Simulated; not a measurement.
# Collinear magnetic orders of hypothetical V3CdB

Wanted: the moments of hypothetical V3CdB and the energy of each order that was tried.

Calculated with an electronic-structure code; PBE; plane-wave spin-polarised DFT, collinear, default PAW files, relaxation of atoms and cell.

## 1. The starting structure

Symmetry: Pm-3m, No. 221, cubic system. Conventional cell: a = 4.184 Å, b = 4.184 Å, c = 4.184 Å, α = 90.00°, β = 90.00°, γ = 90.00°. Nearest to V lie 2 B at 2.09 Å and 8 V at 2.96 Å and 4 Cd at 2.96 Å. Nearest to Cd lie 12 V at 2.96 Å. B has 6 V at 2.09 Å nearest. invented: Mn3ZnC (Pm-3m) with B for C, Cd for Zn, V for Mn. Farther neighbours are not listed.

## 2. Coarse relaxation

Lattice and positions are set free, within the symmetry that the program keeps.

Contents of input.yaml:

```yaml
crystal:
  lattice:
    - [4.184394, 0.0, 0.0]
    - [0.0, 4.184394, 0.0]
    - [0.0, 0.0, 4.184394]
  atoms:
    - { symbol: V, position: [0.0, 0.5, 0.5], spin: 1.5 }
    - { symbol: V, position: [0.5, 0.5, 0.0], spin: 1.5 }
    - { symbol: V, position: [0.5, 0.0, 0.5], spin: 1.5 }
    - { symbol: Cd, position: [0.0, 0.0, 0.0] }
    - { symbol: B, position: [0.5, 0.5, 0.5] }
magnetization:
  spin_polarized: true
kpoints:
  mp_grid: { grid: [8, 8, 8] }
hamiltonian:
  xc: pbe
scf:
  occupations: { method: fermi_dirac, width: 0.15 }
  lower_state_search: "off"
relax:
  adjacent_minimum: "off"
  f_tol: 0.05
  max_steps: 40
  cell: { stress_tol: 0.5 }
```

Started as:

```bash
> dft run input.yaml --threads 2 --pin off --max-ram 5120MiB --backend cpu --events-out ev --progress --plain --runs-dir out
```

Numbers of over 12 decimals in the logs are rounded to 6 here.

The program printed:

```text
band count auto-derived: 41 (N_el = 62.0; filled up to band 31; 40 by the electrons, moments and atoms)
Engine: dft, aarch64-unknown-linux-gnu
Pseudopotentials: kind: paw
Pseudopotential: V, paw, valence charge 13, recommended cutoff 420 eV (normal), V.paw
Pseudopotential: Cd, paw, valence charge 20, recommended cutoff 420 eV (normal), Cd.paw
Pseudopotential: B, paw, valence charge 3, recommended cutoff 420 eV (normal), B.paw
Functional definition: PBE
  parameter kappa = 0.804
  parameter beta = 0.066725
  exchange = pbe_x(kappa = kappa, mu = beta*pi^2/3)
  correlation = pbe_c(beta = beta)
Crystal: 5 atoms, lattice volume = 73.265 Å³
Basis set: ecut = 420 eV, 1365 PW (Γ), exchange–correlation on 60×60×60 points (8 copies of the dense FFT grid, shifted against one another)
Bands: 41, of which v1, the nominal top of the filled ones, is band 31 counted from 1 (30 counted from 0)
Symmetry: 48 space group operations
Space group: Pm-3m (ITA 221), of the structure as read, at distance tolerance 4.2e-5 Å
Magnetic group: BNS 221.92 (UNI 1594), of the structure as read, at distance tolerance 4.2e-5 Å
k-points: 35 of 512
Non-local potential: V, projectors of the file, l = 0: 3, l = 1: 2, l = 2: 3, l = 3: 1
Non-local potential: Cd, projectors of the file, l = 0: 3, l = 1: 2, l = 2: 2, l = 3: 1
Non-local potential: B, projectors of the file, l = 0: 2, l = 1: 2, l = 2: 1
PAW form: soft (Blöchl's): semilocal exchange-correlation on the pseudo side does not see the compensation charge
PAW one-centre angular grid: V, 590 points (default); XC on 64 Gauss nodes
PAW one-centre angular grid: Cd, 590 points (default); XC on 64 Gauss nodes
PAW one-centre angular grid: B, 110 points (default); XC on 64 Gauss nodes
Initial density: superposition of atomic densities (chi_scale 0.1, normalization cell)
Starting moments: Σ|m| = 4.5 μB on 3 of 5 sites
Initial wavefunctions: pseudopotential atomic-orbital guess
Functional: x = pbe(κ = 0.804, μ = 0.219515), c = pbe(β = 0.066725)
SCF iter   1: F=—  HF=-17152.199159 eV  |F-HF|=—  |Δ(HF+E_count)|=         —  Δρ=9.06e-2 (↑9.06e-2 ↓5.85e-2)  dr2=2.07e1  dr2_m=1.55e0  M=2.471 μB ∫|m|=2.631 μB  β_m=0.30  ethr=3.10e-3  ⟨swp⟩=4.7  Hψ=8664  notcnv=0
preconditioner: auto → Kerker (q_TF=auto, 2.653 Å⁻¹)  [metal: Δε(μ)=0.006 eV  Ē_g=5.979 eV  σ=0.150 eV  W_gap=0.01  n_scr=26 (ndim 8)  ℏωp=23.8 eV  f_vac=0.000  D(μ)=5.15/eV (n_scr^D=56)]
spin=Collinear: Kerker preconditioning applied to the charge; magnetization (m = ρ↑ − ρ↓) channel mixes plain (no charge-response kernel on spin).
SCF iter   2: F=—  HF=-17149.264442 eV  |F-HF|=—  |Δ(HF+E_count)|=    2.93e0  Δρ=5.17e-2 (↑5.17e-2 ↓4.30e-2)  dr2=8.58e0  dr2_m=7.81e-1  M=2.377 μB ∫|m|=2.571 μB  β_m=0.30  ethr=3.10e-3  ⟨swp⟩=2.5  Hψ=5213  notcnv=0
SCF iter   3: F=—  HF=-17147.484487 eV  |F-HF|=—  |Δ(HF+E_count)|=    1.78e0  Δρ=3.64e-2 (↑2.01e-2 ↓3.64e-2)  dr2=1.39e0  dr2_m=4.22e-1  M=2.239 μB ∫|m|=2.464 μB  β_m=0.30  ethr=3.10e-3  ⟨swp⟩=2.5  Hψ=5195  notcnv=0
SCF iter   4: F=—  HF=-17147.238659 eV  |F-HF|=—  |Δ(HF+E_count)|=   2.46e-1  Δρ=3.07e-2 (↑3.07e-2 ↓1.89e-2)  dr2=1.57e-1  dr2_m=3.89e-1  M=1.933 μB ∫|m|=2.163 μB  β_m=0.30  ethr=2.24e-3  ⟨swp⟩=2.2  Hψ=4625  notcnv=0
SCF iter   5: F=—  HF=-17147.252194 eV  |F-HF|=—  |Δ(HF+E_count)|=   1.35e-2  Δρ=2.13e-2 (↑2.13e-2 ↓1.83e-2)  dr2=5.92e-2  dr2_m=2.48e-1  M=1.808 μB ∫|m|=2.034 μB  β_m=0.30  ethr=2.53e-4  ⟨swp⟩=2.2  Hψ=4678  notcnv=0
SCF iter   6: F=—  HF=-17147.262571 eV  |F-HF|=—  |Δ(HF+E_count)|=   1.04e-2  Δρ=1.61e-2 (↑1.61e-2 ↓1.56e-2)  dr2=4.26e-3  dr2_m=1.68e-1  M=1.689 μB ∫|m|=1.909 μB  β_m=0.30  ethr=9.55e-5  ⟨swp⟩=2.0  Hψ=5457  notcnv=0
[...]
SCF iter  19: F=-17147.383080 eV  HF=-17147.383080 eV  |F-HF|=7.49e-10  |Δ(HF+E_count)|=   5.24e-9  Δρ=1.05e-6 (↑1.05e-6 ↓9.46e-7)  dr2=2.05e-9  dr2_m=1.87e-11  M=0.000 μB ∫|m|=0.000 μB  ethr=2.86e-11  ⟨swp⟩=1.6  Hψ=7495  notcnv=0
WARN: the starting moments were not kept: the SCF closed with an absolute magnetisation of 2.6e-5 μB, where they sum to 4.5 μB in size (3 sites). That is at most 0.1 of that sum. Measured as dr2_m measures the in/out step, that magnetisation stands 1.5e-10 eV from none, at or under the dr2_threshold of 1.0e-7 eV: it is no larger than a step whose dr2_m would equal this threshold. The system may hold no moment; this S [...]
SCF 1 converged in 19 iterations: F = -17147.383080 eV  dr2 = 2.05e-9
[...]
relax step   1: F+E_penalty+E_count = -17147.38307998 eV  Δ(F+E_penalty+E_count) = +0.000e0 eV  max|allowed force component| = 2.654e-28 eV/Å  Δτ_max = 0.0000 Å  P = -6.472 GPa  Ω = 73.265 Å³  (19 SCF iters, dr2 threshold 1.00e-7 eV, accepted)
[...]
relax step   2: F+E_penalty+E_count = -17147.45542918 eV  Δ(F+E_penalty+E_count) = -7.235e-2 eV  max|allowed force component| = 2.164e-29 eV/Å  Δτ_max = 0.0000 Å  P = +0.516 GPa  Ω = 69.685 Å³  energy of the carried Pulay correction = +2.294e-3 eV  (10 SCF iters, dr2 threshold 5.00e-7 eV, accepted)
[...]
relax step   4: F+E_penalty+E_count = -17147.45356517 eV  Δ(F+E_penalty+E_count) = +2.071e-3 eV  max|allowed force component| = 1.154e-29 eV/Å  Δτ_max = 0.0000 Å  P = -0.045 GPa  Ω = 69.937 Å³  stress off target by 4.47e-2 GPa  SCF on the basis re-selected at this cell (its energy is not comparable with the rows above)  (4 SCF iters)
basis re-selected at this cell: Δ(F+E_penalty+E_count) = +2.071e-3 eV, ΔP = -0.004 GPa vs the last step (what re-selecting the basis moved, of the pressure what is left beyond the Pulay correction that the steps carried, after the strain that the cell walked since its last selection, with what the two solves' SCF thresholds leave and, on support functions, any second-order correction that the steps lacked; it is no m [...]
SCF converged after 4 iterations
Magnetization: -0.0000 μB (31.0000 up, 31.0000 down)
Absolute magnetization: 0.0000 μB (∫|ρ↑−ρ↓|, with the PAW one-centre terms)
Spin contamination: 0.0000 ħ² per cell (⟨S²⟩ above its minimum at these occupations)
Per-site moments (μB) at R_I (Å): [(-3.4616089314347684e-6, 0.849762), (-3.461608931366698e-6, 0.849762), (-3.461608931327053e-6, 0.849762), (2.6051166969225924e-7, 1.201745), (5.107735775170668e-7, 0.849762)]
Free energy (F): -17147.453565 eV
Harris-Foulkes:  -17147.453565 eV  (|F-HF|=4.61e-9)
Internal energy: -17147.126462 eV  (E = F + TS)
E sigma→0 (E₀):  -17147.290013 eV
Entropy (-TS):   -0.327104 eV (-65.421 meV/atom)
Fermi energy:    14.941365 eV
--- Per-component energies (eV) ---
  E_band       = -864.161304
  E_kinetic    = 1558.896863
  E_local      = -5847.496835  (includes V_loc(G=0)·N_el)
  E_nonlocal   = -95.083992
  E_hartree    = 2702.030507
  E_xc         = -600.880465
  E_vxc        = -756.776223  (∫ρ·V_xc dr)
  E_paw        = -7495.266707  (= ΣΔE_a)
  E_vpaw       = -1127.764360  (= ΣTr[D̂ρ^β])
  E_aug_tail   = 0.000775  (compensation charges beyond the density's cutoff)
  E_ewald      = -7369.326607
  E_smearing   = -0.327104  (= −TS)
  E_closure    = -0.000000  (closes the sum)
  Σ components = -17147.453565   (vs F -17147.453565, Δ=0.00e0)
--- Forces (eV/Å), atoms counted from 1 ---
  atom   1  V     -0.00000000     0.00000000     0.00000000
  atom   2  V     -0.00000000     0.00000000    -0.00000000
  atom   3  V     -0.00000000     0.00000000     0.00000000
  atom   4  Cd     0.00000000     0.00000000     0.00000000
  atom   5  B     -0.00000000     0.00000000     0.00000000
  max |Σ_I F_I| component: 2.42e-29 eV/Å
--- Stress (GPa, compression-positive) ---
       -0.044714       0.000000      -0.000000
        0.000000      -0.044714      -0.000000
       -0.000000      -0.000000      -0.044714
  P = ⅓ Tr σ = -0.0447 GPa (-0.447 kbar)
--- Relaxed structure (3 steps of the walk, 3 accepted, 1 SCFs on fresh bases) ---
  F+E_penalty+E_count = -17147.45356517 eV   max|allowed force component| = 1.154e-29 eV/Å   (the final SCF, on the basis selected at the relaxed cell)
  cell:  # Å, volume = 69.9375 Å³
    - [4.120058, 0, 0]
    - [0, 4.120058, 0]
    - [0, 0, 4.120058]
  atoms:
    - { symbol: V, position: [0, 0.5, 0.5] }
    - { symbol: V, position: [0.5, 0.5, 0] }
    - { symbol: V, position: [0.5, 0, 0.5] }
    - { symbol: Cd, position: [0, 0, 0] }
    - { symbol: B, position: [0.5, 0.5, 0.5] }
```

Elapsed: 34 s, on 2 threads of Arm Neoverse V1, shared host; peak memory 0.47 GiB; 66 s of CPU time.

Relaxation path:

| step | energy less that of the first step (eV) | largest force component (eV/Å) | pressure (GPa) | volume (Å³) |
| --- | --- | --- | --- | --- |
| 1 | 0.0000 | 0.0000 | -6.47 | 73.27 |
| 2 | -0.0723 | 0.0000 | 0.52 | 69.69 |
| 3 | -0.0726 | 0.0000 | -0.04 | 69.94 |
| 4* | -0.0705 | 0.0000 | -0.04 | 69.94 |

Relaxation steps marked * repeat the geometry before them on a plane-wave basis chosen anew for their cell, so energy and pressure can jump there.

The run keeps the 48 symmetry operations that it works with, so distortions that break them were not tested.

| conventional cell, symmetrised | before | after | change |
| --- | --- | --- | --- |
| a (Å) | 4.184 | 4.120 | -1.5 % |
| b (Å) | 4.184 | 4.120 | -1.5 % |
| c (Å) | 4.184 | 4.120 | -1.5 % |
| volume (Å³/atom) | 14.65 | 13.99 | -4.5 % |

The relaxed structure:

```xyz
5
Lattice="4.1201 0.0000 0.0000 0.0000 4.1201 0.0000 0.0000 0.0000 4.1201" Properties=species:S:1:pos:R:3 pbc="T T T"
V     0.0000    2.0600    2.0600
V     2.0600    2.0600    0.0000
V     2.0600    0.0000    2.0600
Cd    0.0000    0.0000    0.0000
B     2.0600    2.0600    2.0600
```

The relaxation ends with a pressure of -0.04 GPa.

## 3. Relaxation

This relaxation starts from the cell in which the run before ended, with a plane-wave basis chosen for that cell.

input.yaml, the sections that differ from step 2:

```yaml
crystal:
  lattice:
    - [4.12005776, 0.0, 0.0]
    - [0.0, 4.12005776, 0.0]
    - [0.0, 0.0, 4.12005776]
  atoms:
    - { symbol: V, position: [0.0, 0.5, 0.5], spin: 1.5 }
    - { symbol: V, position: [0.5, 0.5, 0.0], spin: 1.5 }
    - { symbol: V, position: [0.5, 0.0, 0.5], spin: 1.5 }
    - { symbol: Cd, position: [0.0, 0.0, 0.0] }
    - { symbol: B, position: [0.5, 0.5, 0.5] }
kpoints:
  mp_grid: { grid: [12, 12, 12] }
relax:
  adjacent_minimum: "off"
  f_tol: 0.01
  max_steps: 60
  cell: {}
# magnetization, hamiltonian, scf: as in step 2
```

The program printed:

```text
[...]
Crystal: 5 atoms, lattice volume = 69.937 Å³
Basis set: ecut = 420 eV, 1357 PW (Γ), exchange–correlation on 60×60×60 points (8 copies of the dense FFT grid, shifted against one another)
Bands: 41, of which v1, the nominal top of the filled ones, is band 31 counted from 1 (30 counted from 0)
Symmetry: 48 space group operations
[...]
k-points: 84 of 1728
[...]
Starting moments: Σ|m| = 4.5 μB on 3 of 5 sites
[...]
SCF iter   1: F=—  HF=-17152.589137 eV  |F-HF|=—  |Δ(HF+E_count)|=         —  Δρ=9.59e-2 (↑9.59e-2 ↓6.30e-2)  dr2=2.18e1  dr2_m=1.68e0  M=2.356 μB ∫|m|=2.509 μB  β_m=0.30  ethr=3.10e-3  ⟨swp⟩=4.7  Hψ=20884  notcnv=0
[...]
SCF iter  19: F=-17147.453619 eV  HF=-17147.453619 eV  |F-HF|=2.91e-10  |Δ(HF+E_count)|=   1.78e-9  Δρ=5.79e-7 (↑5.79e-7 ↓5.07e-7)  dr2=5.56e-10  dr2_m=8.72e-12  M=0.000 μB ∫|m|=0.000 μB  ethr=1.05e-11  ⟨swp⟩=1.0  Hψ=17482  notcnv=0
[...]
SCF 1 converged in 19 iterations: F = -17147.453619 eV  dr2 = 5.56e-10
[...]
relax step   1: F+E_penalty+E_count = -17147.45361941 eV  Δ(F+E_penalty+E_count) = +0.000e0 eV  max|allowed force component| = 6.306e-29 eV/Å  Δτ_max = 0.0000 Å  P = -0.046 GPa  Ω = 69.937 Å³  (19 SCF iters, dr2 threshold 1.00e-7 eV, accepted)
[...]
eigensolver tolerance schedule: the retry pair's looser diagonalisation over-reported the residual by 26793.77 of it (diagonalisation noise at 0.28 of the residual, at the tolerance the schedule requests for it); recorded, not acted on — ethr = c·dr2/N_el stays at c = 1.0e-1
[...]
SCF 2 converged in 4 iterations: F = -17147.453619 eV  dr2 = 8.42e-12
relax step   2: F+E_penalty+E_count = -17147.45361941 eV  Δ(F+E_penalty+E_count) = -1.928e-10 eV  max|allowed force component| = 6.124e-29 eV/Å  Δτ_max = 0.0000 Å  P = -0.046 GPa  Ω = 69.937 Å³  stress off target by 4.55e-2 GPa  SCF on the basis re-selected at this cell (its energy is not comparable with the rows above)  (4 SCF iters)
basis re-selected at this cell: Δ(F+E_penalty+E_count) = -1.928e-10 eV, ΔP = -0.000 GPa vs the last step (what re-selecting the basis moved, of the pressure what is left beyond the Pulay correction that the steps carried, after the strain that the cell walked since its last selection, with what the two solves' SCF thresholds leave and, on support functions, any second-order correction that the steps lacked; it is no  [...]
SCF converged after 4 iterations
Magnetization: 0.0000 μB (31.0000 up, 31.0000 down)
Absolute magnetization: 0.0000 μB (∫|ρ↑−ρ↓|, with the PAW one-centre terms)
[...]
Per-site moments (μB) at R_I (Å): [(1.378350754980234e-6, 0.849761913), (1.3783507551559093e-6, 0.849761913), (1.3783507549281204e-6, 0.849761913), (-1.0060059228290776e-7, 1.201745), (-1.96958663300409e-7, 0.849761913)]
Free energy (F): -17147.453619 eV
[...]
Internal energy: -17147.126565 eV  (E = F + TS)
E sigma→0 (E₀):  -17147.290092 eV
Entropy (-TS):   -0.327054 eV (-65.411 meV/atom)
Fermi energy:    14.941415 eV
[...]
--- Stress (GPa, compression-positive) ---
       -0.045536      -0.000000       0.000000
       -0.000000      -0.045536       0.000000
        0.000000       0.000000      -0.045536
  P = ⅓ Tr σ = -0.0455 GPa (-0.455 kbar)
--- Relaxed structure (1 steps of the walk, 1 accepted, 1 SCFs on fresh bases) ---
[...]
cell:  # Å, volume = 69.9375 Å³
    - [4.12005776, 0.0, 0.0]
    - [0.0, 4.12005776, 0.0]
    - [0.0, 0.0, 4.12005776]
  atoms:
    - { symbol: V, position: [0.0, 0.5, 0.5] }
    - { symbol: V, position: [0.5, 0.5, 0.0] }
    - { symbol: V, position: [0.5, 0.0, 0.5] }
    - { symbol: Cd, position: [0.0, 0.0, 0.0] }
    - { symbol: B, position: [0.5, 0.5, 0.5] }
```

Run time: 42 s. Hardware: 2 threads; peak memory 0.6 GiB; 83 s of CPU time.

Little changed from the start: no atom moved by 0.005 Å and no cell edge by 0.1 %.

(Continued in part 2 of 2.)

[Logs and program files are shortened in this print: banners, set-up blocks, solver, clock and traceback lines can be left out without a mark of their own.]

[Logs are printed without paths, hosts, clocks, repeated set-up lines and the standing remarks that a program may print on its own settings, such as how far it seeks lower states.]

[Hosts, paths, dates, database ids (printed as entryN), source tags and the programs' standing remarks are cut or masked in the printed files.]

[Where a cell is said to come from a database of computed structures, the database is the Materials Project.]
